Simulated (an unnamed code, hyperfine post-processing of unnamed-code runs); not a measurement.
# From spin density to shift: 7Li in LiMnO2

A spin-polarised calculation (DFT, PBEsol+U, plane-wave PAW, default files (PAW set soft_2), collinear spin, scalar-relativistic; the unnamed code) with all Mn moments parallel (S = 2 each) puts a spin density ρ↑ − ρ↓ of 0.0195 e/Å³, counted along the moments, at one Li nucleus (11 Mn through links of 71 to 177° (18)). Take g = 2, spin-only moments and Θ = 0 K (a pure Curie law); γ/2π of 7Li is 16.5483 MHz/T.

**Task.** Find the contact field, the hyperfine constant and the contact shift at 340 K and 270 K, supposing that the crystal is a paramagnet with these local moments at both.

1. A spin density ρ_s carries a moment density μB ρ_s, and the contact field is B_c = (2μ₀/3) μB ρ_s. For 1 e/Å³ that is 7.769 T, so B_c = 0.1515 T.

2. With H = A S·I summed over the ions, A = γB_c/(2πS) = 16.5483 × 0.1515 / 2 = 1.25 MHz.

3. In a field B0 the paramagnet reaches only a fraction of saturation, M/M_sat = g μB (S + 1) B0 / [3 k_B (T − Θ)]. At 340 K this is 3.9513e-03 per tesla, or 4.62 % at 11.7 T.

4. The shift is that fraction of B_c over B0, so B0 drops out: δ = 0.1515 × 3.9513e-03 × 10⁶ = 599 ppm at 340 K.

5. At 270 K it scales by (340 − Θ)/(270 − Θ) = 1.259, to 754 ppm.

6. The sign says that the spin at the nucleus is parallel to the Mn moments, as where half-filled orbitals delocalise onto the site. Over this level and the 2 others of the session's ladder with the same moment and an open gap (any hybrids aside), the field runs from 0.146 to 0.175 T. Spin flips in this cell gave a rough Θ of 52 K, not relied on, which would scale the first shift by 1.18. Orbital and pseudocontact parts are not included.

Run time: 9.7 s on 4 threads of Intel Xeon 6975P-C (Granite Rapids), shared host (unnamed code, SCF and fields at the nuclei, PBEsol+U, spin-polarised, LiMnO2, 16 atoms, k-mesh 2×7×4, cutoff 420 eV).

[Hosts, paths, dates, database ids (printed as entryN), source tags and the programs' standing remarks are cut or masked in the printed files.]
